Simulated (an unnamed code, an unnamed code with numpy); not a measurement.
# InP: strain of the second free axis against imposed strain, fitted and tested on a withheld row

The database entry behind the starting cell differs from later determinations by our own check (0.1 to 0.3 % short, probably kX units), so it need not match the best structure at ambient conditions.

System: InP, 1 In and 1 P in the cell. From the study “InP under uniaxial strain along [110]”.

Method: DFT r2SCAN, spin-orbit coupling, plane waves, PAW; PAW set soft_1 (unnamed code). Settings shared by all rows: cutoff 500 eV, 6×6×6 k-mesh. Under compression the gap changes by -21 meV for each per cent of compression (line through 5 points, worst residual 4 meV). Under tension the gap changes by -54 meV for each per cent of tension (line through 5 points, worst residual 1 meV). Semilocal functionals usually give gaps that are too small, and light masses that are too light along with them.

Strain along [110] imposed, the two axes across it free; first free axis [1-10], second [001].

Computed values, one withheld:

```csv
imposed strain,strain of the second free axis
-0.02,0.01061
-0.015,0.00810
-0.01,0.00540
-0.005,0.00270
0,0.00000
0.005,-0.00270
0.01,-0.00540
0.015,?
0.02,-0.01094
```

Q: Choose a law, fit it, and give the withheld strain of the second free axis (imposed strain = 0.015).

**Law.** Within linear elasticity a free axis answers in proportion to the imposed strain x; a constant takes up the residual stress of the start and a quadratic term the anharmonic part. In symbols, η = c0 + c1 x + c2 x².

**Fit.** Least squares on 8 rows gives c0 = 2.5798e-5, c1 = -0.540027 and c2 = -0.421008.

```csv
imposed strain,computed,fit,computed − fit
-0.02,0.01061,0.010658,-0.000048
-0.015,0.00810,0.008031,0.000069
-0.01,0.00540,0.005384,0.000016
-0.005,0.00270,0.002715,-0.000015
0,0.00000,0.000026,-0.000026
0.005,-0.00270,-0.002685,-0.000015
0.01,-0.00540,-0.005417,0.000017
0.02,-0.01094,-0.010943,0.000003
```

The ratio is c1 = -0.54.

**Prediction.** At imposed strain = 0.015 the law predicts -0.008169. The computed value is -0.00817, within one unit of its last digit of the prediction. The row lies between fitted rows, so this is an interpolation. The miss is of the size of the rounding of the printed values.

Measured cost of this study's runs, whether or not they are used above (unnamed code, r2SCAN, spin-orbit, InP, 2 atoms, k-mesh 6×6×6, cutoff 500 eV), all on 4 threads of Intel Xeon at 2.50GHz (Skylake/Cascade Lake), shared host:

| run | dense mesh | runs | wall time |
| --- | --- | --- | --- |
| SCF | – | 2 | 11 to 12 s each |
| cell relaxation | – | 2 | 32 to 54 s each |
| SCF, dense-mesh levels and bands, from a saved state | 12×12×12 | 1 | 30 s |
| SCF and states at listed k-points, from a saved state | – | 9 | 31 to 45 s each |
| relaxation of atoms | – | 13 | 54 to 72 s each |
| SCF, dense-mesh levels and bands, from a saved state | 8×8×8 | 8 | 37 to 57 s each |

Each time is that of one step. Some steps read the files of earlier runs, which need not all be listed here.

[Launcher and loader lines and one remark on files are left out of these logs.]

[Logs are printed without paths, hosts, clocks, repeated set-up lines and the standing remarks that a program may print on its own settings, such as how far it seeks lower states.]

[Hosts, paths, dates, database ids (printed as entryN), source tags and the programs' standing remarks are cut or masked in the printed files.]
